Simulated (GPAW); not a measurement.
Entries from a set of simulations; values are calculated unless marked as measured.

Energy-loss spectra of PbF2 (Fluorocronite) at finite momentum. Symmetry: Fm-3m, No. 225, cubic system. Conventional cell: a = 5.927 Å, b = 5.927 Å, c = 5.927 Å, α = 90.00°, β = 90.00°, γ = 90.00°. Nearest to Pb lie 8 F at 2.57 Å. F has 4 Pb at 2.57 Å nearest. Farther neighbours and most contacts between anions are not listed. The calculation used DFT, LDA, plane-wave PAW (GPAW data sets), scalar-relativistic, RPA, finite momentum transfer (and 3 further levels or steps) in GPAW 26.7.0, with response mesh 16×16×16, line width 0.15 eV, local field cutoff 30 eV, cutoff 450 eV, momentum 0.115 Å⁻¹, RPA kernel in one of its runs. The centre of weight of the strongest loss peak in the window (loss at finite momentum, q = 0.12 per Å) is 22.9 eV and the centre of weight of the strongest loss peak in the window (loss with ALDA, q = 0.46 per Å) is 22.9 eV. It took 4 runs, 12 min in all on 1 thread of Arm Neoverse V1, shared host (the runs of this entry). At q = 0.11 Å⁻¹ the loss function has distinct maxima near 11.6 eV, 14.6 eV, 20.0 eV and 22.9 eV.  Loss at finite momentum: the centre of weight of the main loss peak, taken over the points above half height, moves from 22.9 eV at q = 0.11 Å⁻¹ to 23.4 eV at 0.92 Å⁻¹. The database entry behind the starting cell differs from later determinations by our own check (0.1 to 0.3 % short, probably kX units). Spin-orbit coupling is left out although heavy atoms are present. The window ends at 30 eV, and stronger loss can lie above it. Excitons are missing, and the LDA gap shifts the onset of loss.

```xyz
3
Lattice="0.0000 2.9637 2.9637 2.9637 0.0000 2.9637 2.9637 2.9637 0.0000" Properties=species:S:1:pos:R:3 pbc="T T T"
Pb    0.0000    0.0000    0.0000
F     4.4455    4.4455    4.4455
F     1.4818    1.4818    1.4818
```

[Machine, clock and banner lines and Python warnings are left out of the logs.]

[Logs are printed without paths, hosts, clocks, repeated set-up lines and the standing remarks that a program may print on its own settings, such as how far it seeks lower states.]

[Hosts, paths, dates, database ids (printed as entryN), source tags and the programs' standing remarks are cut or masked in the printed files.]
